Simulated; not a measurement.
# V_O (site 2) (+1) in a 72-atom cell of Li2Si2O5 (Ccc2), part 2 of 2

Aim: the structure, spin and electronic states of V_O (site 2) in Li2Si2O5 (Ccc2) with charge +1. The model is a cell of 72 host atoms with 1 O taken out.

Plane-wave PAW DFT, PBEsol; relaxation and single points of a defect supercell at fixed charge in a uniform background.

So far: The structure; Relaxing the atoms, PBEsol.

## Step 3: Single point on the relaxed structure

Level of this step: plane-wave PAW DFT, PBEsol; single point of a charged defect supercell on the structure relaxed with PBEsol.

This run also reports how far each state near the gap is spread, and the spin density at the nuclei.

qp1_M1.point/input.yaml reads:

```yaml
crystal:
  checkpoint: "../qp1_M1.relax_smeared.run"
  host: checkpoint
total_charge: 1
basis:
  ecutwfc: 420
  xc_grid: 2
hamiltonian:
  xc: pbesol
kpoints:
  mp_grid: { grid: [1, 1, 1] }
magnetization:
  spin_polarized: true
  initial_magnetization: 1
  spin_locking: { lock_magnetization: hard }
scf:
  occupations: { method: fermi_dirac, width: 0.01 }
  max_iter: 100
output:
  forces: true
  eigenvalues: true
  charged_corrections:
    epsilon: [2.52, 2.54, 2.57]
    static_epsilon: [5.05, 4.97, 5.61]
    defect_position: [0.534842, 0.271145, 0.274321]
  eigenstates: { localisation: true }
  populations: true
  efg: {}
  band_densities: [{ bands: [v1, v1] }, { bands: [c1, c1] }]
  write_density: true
  write_potential: true
  volumetric_format: npy
checkpoint:
  read: "../qp1_M1.relax_smeared.run"
  write: "../qp1_M1.point.run"
  compress: false
  write_wavefunctions: false
  write_every: 100000
```

On the command line:

```sh
dft run input.yaml --threads 4 --pin off --max-ram 7536MiB --backend cpu --events-out ev --progress --plain --runs-dir out
```

Numbers of over 12 decimals in the logs are rounded to 6 here.

Output:

```text
[...]
crystal.checkpoint: the structure is that of <dir>, a `relax` run, at its step 13: its result, under pbesol at a charge of 1 e; 71 atoms read, 0 with a starting moment; crystal.structure_sha256 for this input is
[...]
Crystal: 71 atoms, lattice volume = 818.790 Å³
Basis set: ecut = 420 eV, 15989 PW (Γ), exchange–correlation on 144×160×108 points (8 copies of the dense FFT grid, shifted against one another)
Bands: 244, of which v1, the nominal top of the filled ones, is band 173 counted from 1 (172 counted from 0)
Symmetry: 1 space group operations
[...]
k-points: 1
[...]
Starting moments: Σ|m| = 1 μB on 71 of 71 sites; this step starts from the density that it was given
[...]
SCF iter   1: F=—  HF=-35155.437893 eV  |F-HF|=—  |Δ(HF+E_count)|=         —  Δρ=7.47e-7 (↑7.47e-7 ↓7.32e-7)  dr2=1.16e-8  dr2_m=1.25e-10  M=1.000 μB ∫|m|=1.045 μB  β_m=0.30  ethr=1.07e-11  ⟨swp⟩=3.0  Hψ=1161  notcnv=0
[...]
SCF iter   2: F=-35155.437893 eV  HF=-35155.437893 eV  |F-HF|=5.30e-9  |Δ(HF+E_count)|=   3.17e-9  Δρ=5.28e-7 (↑5.28e-7 ↓5.24e-7)  dr2=6.78e-9  dr2_m=7.17e-11  M=1.000 μB ∫|m|=1.045 μB  ethr=3.37e-12  ⟨swp⟩=6.0  Hψ=2004  notcnv=0
SCF 1 converged in 2 iterations: F = -35155.437893 eV  dr2 = 6.78e-9
[...]
SCF converged after 2 iterations
Magnetization: 1.0000 μB (173.0000 up, 172.0000 down)
Absolute magnetization: 1.0486 μB (∫|ρ↑−ρ↓|, with the PAW one-centre terms)
[...]
Per-site moments (μB) at R_I (Å): [(6.468616486935029e-5, 0.795219), (0.000578087, 0.773839), (0.000269147, 0.793692), [... 68 left out ...]
Free energy (F): -35155.437893 eV
[...]
Internal energy: -35155.437893 eV  (E = F + TS)
E sigma→0 (E₀):  -35155.437893 eV
Fermi energy:    3.499926 (↑ 5.401511, ↓ 3.286155) eV
[...]
--- Forces (eV/Å), atoms counted from 1 ---
  atom   1  Li    -0.00013835    -0.00112836    -0.00022626
  atom   2  Li    -0.00115290     0.00011139     0.00060520
  [... 3 atoms left out ...]
  atom   6  Si    -0.00073785    -0.00006064    -0.00101700
  [... 1 atom left out ...]
  atom   8  Si    -0.00198789    -0.00302051     0.00003415
  [... 7 atoms left out ...]
  atom  16  O      0.00111556     0.00108177     0.00022481
  [... 14 atoms left out ...]
  atom  31  O     -0.00088260    -0.00124838     0.00023381
  [... 12 atoms left out ...]
  atom  44  Si     0.00159379    -0.00070643    -0.00371207
  [... 1 atom left out ...]
  atom  46  O     -0.00151253     0.00087985    -0.00077325
  atom  47  O     -0.00162759     0.00100515     0.00079184
  atom  48  O     -0.00063775     0.00069476     0.00340843
  [... 2 atoms left out ...]
  atom  51  O     -0.00030953    -0.00034681     0.00294808
  [... 20 atoms left out ...]
  max |Σ_I F_I| component: 1.28e-5 eV/Å
--- PAW observables at the nuclei: V_zz in 10²¹ V/m², potentials from the cell's mean, atoms counted from 1 ---
  [... 2 lines on atoms farther from the defect left out ...]
  atom   2  Li V_zz =    +0.317242   η = 0.0651   by run symmetry: allowed
            electrostatic potential = -167.429013 V   contact ρ = 93.075598 e/Å³   contact ρ_s (e/Å³): all electrons +0.005296, valence +0.004871
  [... 6 lines on atoms farther from the defect left out ...]
  atom   6  Si V_zz =    +6.834533   η = 0.7087   by run symmetry: allowed
[...]
atom   8  Si V_zz =    -4.209366   η = 0.5115   by run symmetry: allowed
[...]
atom  16  O  V_zz =    +8.172528   η = 0.8793   by run symmetry: allowed
[...]
atom  31  O  V_zz =    +9.454271   η = 0.2224   by run symmetry: allowed
[...]
atom  44  Si V_zz =    +6.171875   η = 0.6716   by run symmetry: allowed
[...]
atom  46  O  V_zz =    +5.205400   η = 0.7260   by run symmetry: allowed
[...]
atom  47  O  V_zz =    +9.719817   η = 0.3320   by run symmetry: allowed
[...]
atom  48  O  V_zz =    +5.825169   η = 0.8344   by run symmetry: allowed
[...]
atom  51  O  V_zz =    +8.663049   η = 0.6250   by run symmetry: allowed
[...]
F Makov-Payne    = n/a  (the rows are of the electrons' constant alone; dft place-levels tells what screens the charge)
[...]
--- Band table (eV) ---
[...]
--- Löwdin populations: 71 sites ---
  site symbol       q [e]    m [muB]
     0     Li      2.2143     0.0001
     1     Li      2.2173     0.0097
  [... 3 atoms left out ...]
     5     Si      2.5380     0.2368
  [... 1 atom left out ...]
     7     Si      2.3218     0.0006
  [... 7 atoms left out ...]
    15      O      6.7708     0.0331
  [... 14 atoms left out ...]
    30      O      6.7506     0.0482
  [... 12 atoms left out ...]
    43     Si      2.5553     0.2532
  [... 1 atom left out ...]
    45      O      6.8859     0.1132
    46      O      6.7512     0.0478
    47      O      6.8791     0.0915
  [... 2 atoms left out ...]
    50      O      6.7843     0.0282
  [... 20 atoms left out ...]
  spilling = 0.012538 (of n_electrons = 345.000000)
--- Band densities, each state counted as filled ---
  window                                       electrons  max residual (eV)  cut levels
  bands: [v1, v1]                    1.000000 + 1.000000             1.0e-5           0
  bands: [c1, c1]                    1.000000 + 1.000000             1.2e-5           0
```

Run time: 10 s. Hardware: 4 threads of Intel Xeon 6975P-C (Granite Rapids), shared host; peak memory 1.4 GiB.

States next to the filling edge at the first k-point, on the run's own zero (eigenstates.tsv). The participation number counts the atoms that a state is spread over, of 71; bands count from 0.

| spin | band | energy (eV) | occupation | participation | largest share on | share |
| --- | --- | --- | --- | --- | --- | --- |
| down | 166 | 2.279 | 1.00 | 19.6 | O9 | 0.12 |
| down | 167 | 2.412 | 1.00 | 18.5 | O53 | 0.13 |
| down | 168 | 2.451 | 1.00 | 13.0 | O36 | 0.15 |
| down | 169 | 2.506 | 1.00 | 14.5 | O27 | 0.18 |
| down | 170 | 2.512 | 1.00 | 16.1 | O63 | 0.14 |
| down | 171 | 2.539 | 1.00 | 13.4 | O65 | 0.15 |
| down | 172 | 4.032 | 0.00 | 6.5 | Si44 | 0.25 |
| down | 173 | 7.901 | 0.00 | 63.7 | O29 | 0.03 |
| down | 174 | 8.502 | 0.00 | 8.2 | Si6 | 0.24 |
| down | 175 | 9.037 | 0.00 | 30.2 | Li2 | 0.10 |
| down | 176 | 9.424 | 0.00 | 34.6 | Si44 | 0.07 |
| up | 167 | 2.408 | 1.00 | 18.5 | O53 | 0.13 |
| up | 168 | 2.444 | 1.00 | 13.7 | O28 | 0.15 |
| up | 169 | 2.493 | 1.00 | 15.4 | O27 | 0.17 |
| up | 170 | 2.508 | 1.00 | 16.5 | O63 | 0.14 |
| up | 171 | 2.537 | 1.00 | 12.9 | O65 | 0.16 |
| up | 172 | 2.968 | 1.00 | 8.3 | Si44 | 0.21 |
| up | 173 | 7.835 | 0.00 | 33.4 | Si44 | 0.11 |
| up | 174 | 7.908 | 0.00 | 10.4 | Si6 | 0.23 |
| up | 175 | 8.762 | 0.00 | 15.2 | Li2 | 0.16 |
| up | 176 | 9.309 | 0.00 | 40.3 | Si44 | 0.08 |
| up | 177 | 9.447 | 0.00 | 16.1 | Si44 | 0.14 |

Under PBEsol at the zone centre alone, the highest filled state is spin up, spread over 8 of 71 atoms, and the lowest empty one, 1.06 eV above it, is spin down, spread over 7 of 71 atoms.

Valence electrons by atom (Löwdin), nearest atoms first, with the excess over far atoms of the same element, which can also hold differences between inequivalent host sites (the log counts sites from 0):

| atom | distance from the centre (Å) | electrons | excess |
| --- | --- | --- | --- |
| Si44 | 1.60 | 2.555 | 0.231 |
| Si6 | 1.70 | 2.538 | 0.213 |
| Li2 | 2.24 | 2.217 | 0.000 |
| O48 | 2.36 | 6.879 | 0.013 |
| O16 | 2.50 | 6.771 | -0.095 |
| O47 | 2.51 | 6.751 | -0.115 |
| O46 | 2.60 | 6.886 | 0.020 |
| O31 | 2.64 | 6.751 | -0.116 |

The largest moments in the atoms' spheres: O46 0.08, O48 0.07, O31 0.04, O47 0.04, Si44 0.03, O16 0.03 μB.

Isotropic hyperfine couplings from the contact spin densities (Fermi contact term with core polarisation, no dipolar part), the largest:

| atom | isotope | distance from the centre (Å) | contact spin density (e/Å³) | A (MHz) |
| --- | --- | --- | --- | --- |
| Si44 | 29Si | 1.60 | 1.65 | -217.3 |
| Si6 | 29Si | 1.70 | 1.49 | -196.6 |
| O31 | 17O | 2.64 | 0.595 | -53.5 |
| O51 | 17O | 2.69 | 0.494 | -44.4 |
| O47 | 17O | 2.51 | 0.323 | -29.0 |
| O46 | 17O | 2.60 | 0.227 | -20.4 |
| Si23 | 29Si | 4.18 | 0.147 | -19.3 |
| O16 | 17O | 2.50 | 0.200 | -18.0 |
| O48 | 17O | 2.36 | 0.194 | -17.4 |
| Si42 | 29Si | 4.34 | 0.0786 | -10.4 |

Spin density in the ab plane at fractional z = 0.274, through the centre, with atoms of Si and O within 0.45 Å of it.

Ten even steps from '_' (0.00 e/Å³) to '@' (0.16 e/Å³), each cell a mean:
```
______________________________________________________
______________________________________________________
______________________________________________________
______________________________________________________
______________________________________________________
______________________________________________________
______________________________________________________
______________________________________________________
______________________________________________________
______________________________________________________
______________________________________________________
______________________________________________________
______________________________________________________
______________________________________________________
____________........______::--::....____::::..________
______________..====____==%%@@##++--..__----__________
________________..____..==##%%@@@@%%--________________
________________________..--++##@@##..________________
__________________________..::----::__________________
______________________________________________________
______________________________________________________
______________________________________________________
______________________________________________________
______________________________________________________
```
Columns run along a (9.6 Å), rows up along b (11.7 Å). Atoms in or near the plane, at fractional coordinates: Si at (0.46, 0.41), Si at (0.21, 0.24), O at (0.04, 0.27), O at (0.30, 0.36), Si at (0.45, 0.90), Si at (0.20, 0.74), O at (0.04, 0.77), O at (0.28, 0.86), Si at (0.96, 0.40), Si at (0.70, 0.26), O at (0.79, 0.37), Si at (0.95, 0.90), Si at (0.70, 0.75), O at (0.54, 0.77) and more.

Valence density in the ab plane at fractional z = 0.274, through the centre, with atoms of Si and O within 0.45 Å of it. It is the smooth field of the valence electrons, not physical close to the nuclei.

Ten steps, logarithmic in the rise over the least value, from '_' (0.0 e/Å³) to '@' (6.6 e/Å³), each cell a mean:
```
==--::..____..::::::::--====--::..____..::::::::--====
==--::....::==++**====----==--::......--++**++==------
----::..::==##@@@@##++--..----::....--**%%@@%%**==::::
++++==--::++##@@@@##++--==++++++--::--**%%@@%%**==--==
%%@@##++====**##**++----++##@@%%**==--++****++==--==**
@@@@%%**==::--==--::..::++%%@@@@##++--::--==--::::--**
####**++--::------......--**####++==::------::....::==
------::--======--::..__..::----::----======::..__..::
______..::--====--::____________....--====--::..______
________..::::::::..________________..::::::..________
::....______....________........__________________....
----::..____________..::------::..______________..::--
====::..____........::--======--::____..::::::::::--==
==--::..__..--++++++==----====--::....--++****==------
----::....--**%%@@%%**==::------::..--++%%@@@@**==::::
++++==--::==##@@@@%%**==--------::::--**%%@@%%**==--==
%%@@##++====++####**==--::::----------==****++==----**
@@@@%%**==::--====--........::::----::::----::....--**
####**++--::------::..______..::------------::....::==
----------======--::..________..::--======--..____..::
______..::--====--..____________..::------::..________
________..::::::::..______________....::....__________
::....__________________......____________________..::
----..______________..::::--::....____________..::----
```
Columns run along a (9.6 Å), rows up along b (11.7 Å). Atoms in or near the plane, at fractional coordinates: Si at (0.46, 0.41), Si at (0.21, 0.24), O at (0.04, 0.27), O at (0.30, 0.36), Si at (0.45, 0.90), Si at (0.20, 0.74), O at (0.04, 0.77), O at (0.28, 0.86), Si at (0.96, 0.40), Si at (0.70, 0.26), O at (0.79, 0.37), Si at (0.95, 0.90), Si at (0.70, 0.75), O at (0.54, 0.77) and more.

Electrostatic potential energy in the ab plane at fractional z = 0.274, through the centre, with atoms of Si and O within 0.45 Å of it. With pseudopotentials it is smooth inside the atoms' cores, unlike the true potential.

Values in eV, 13 rows by 16 columns, each cell a mean:
```
 -8   6   8   7   4   3 -12 -25  -7   6   8   7   4   3 -12 -25
-22   3   7  -4 -39 -26 -30 -49 -22   3   7  -4 -40 -26 -28 -48
-35 -20 -11 -26 -20  -2   2  -9 -33 -18 -11 -26 -20  -2   2  -8
-16 -11 -30 -49 -22   4   8   3 -17 -11 -28 -48 -22   4   8   4
  8   7   2  -2   4   8   8   7   7   7   3  -1   4   8   8   7
  9   9   9   8   9   9   8   8   8   9   9   8   9   9   8   8
  3   8   8   7   7   6   1  -3   2   7   8   7   7   7   3  -2
-26   3   7   6 -10 -12 -27 -49 -25   3   7   3 -19 -14 -25 -48
-21  -4   3  -4 -35 -29  -9 -22  -8   3  -2 -12 -33 -20  -9 -25
-39 -29 -25 -46 -24   2   6   6   6   0 -35 -51 -21   3   6  -2
  4   2 -13 -29 -11   5   7   7   7   4  -8 -17  -3   6   7   7
  8   8   7   7   8   9   8   8   8   8   8   8   8   8   8   8
  8   9   8   8   8   8   8   7   8   9   8   8   8   8   8   7
```
Columns run along a (9.6 Å; values clipped at the 3rd and 97th percentile), rows up along b (11.7 Å). Atoms in or near the plane, at fractional coordinates: Si at (0.46, 0.41), Si at (0.21, 0.24), O at (0.04, 0.27), O at (0.30, 0.36), Si at (0.45, 0.90), Si at (0.20, 0.74), O at (0.04, 0.77), O at (0.28, 0.86), Si at (0.96, 0.40), Si at (0.70, 0.26), O at (0.79, 0.37), Si at (0.95, 0.90), Si at (0.70, 0.75), O at (0.54, 0.77) and more.

From the caveats of place-levels on the PBEsol run of this state at the zone centre alone, each cut to its opening words:

- charge +1 (1 μB): its only k-point is the zone centre, where a defect's energies can be off by tenths of an eV or more
- charge +1 (1 μB): its displacements don't fall off away from the defect: farther atoms stand 0.043 Å off the host's places
- charge +1 (1 μB): flagged: stability check not made

## Step 4: Results

| Quantity | Value |
| --- | --- |
| charge | +1 |
| total moment | 1.00 μB, locked in the input |
| energy gained in the first finished relaxation of this state as set up | 5.78 eV, from the randomly displaced start |
| largest displacement from the ideal sites | 0.35 Å |
| atoms nearest to the centre | Si 1.60, Si 1.70, Li 2.24, O 2.36, O 2.50, O 2.51 Å |
| highest filled state at the first k-point | spin up, spread over 8 of 71 atoms |
| lowest empty state at the first k-point | 1.06 eV above it, spin down, spread over 7 of 71 atoms |
| largest contact hyperfine coupling | -217 MHz (29Si, Si44) |

At charge +1 the cell relaxes by 5.78 eV from its start (a figure that depends in part on that start) in its first finished relaxation; after the last one (PBEsol) atoms stand up to 0.35 Å from the ideal sites; at the first k-point the highest filled state is spread over 8 of 71 atoms and the lowest empty one lies 1.06 eV above it. place-levels (PBEsol) holds charge +1 at 1 μB. The energy fell by 5.783 eV from the randomly displaced start; against the sites as typed, O48 ends farthest off, by 0.35 Å, once the mean shift is taken out. Against a neutral run at the same places, place-levels reads the difference in charge as narrow (1.23 Å where it is widest against the cell, wide from 1.66 Å); the carrier so read can be that of either run. Keep in mind: sampling at the zone centre alone can move energies of charged and open-shell states by tenths of an eV or more in cells of this size; the images are only 7.9 Å apart; PBEsol makes the gap too small and tends to spread out bound carriers.

[Logs are printed without paths, hosts, clocks, repeated set-up lines and the standing remarks that a program may print on its own settings, such as how far it seeks lower states.]

[Hosts, paths, dates, database ids (printed as entryN), source tags and the programs' standing remarks are cut or masked in the printed files.]

[A defect's name tells the site on which it was built; relaxed atoms can leave that site.]

[For some hosts the program warned that the k-mesh of the response run may be too coarse for force constants and the static dielectric constant; such warnings are not shown here.]
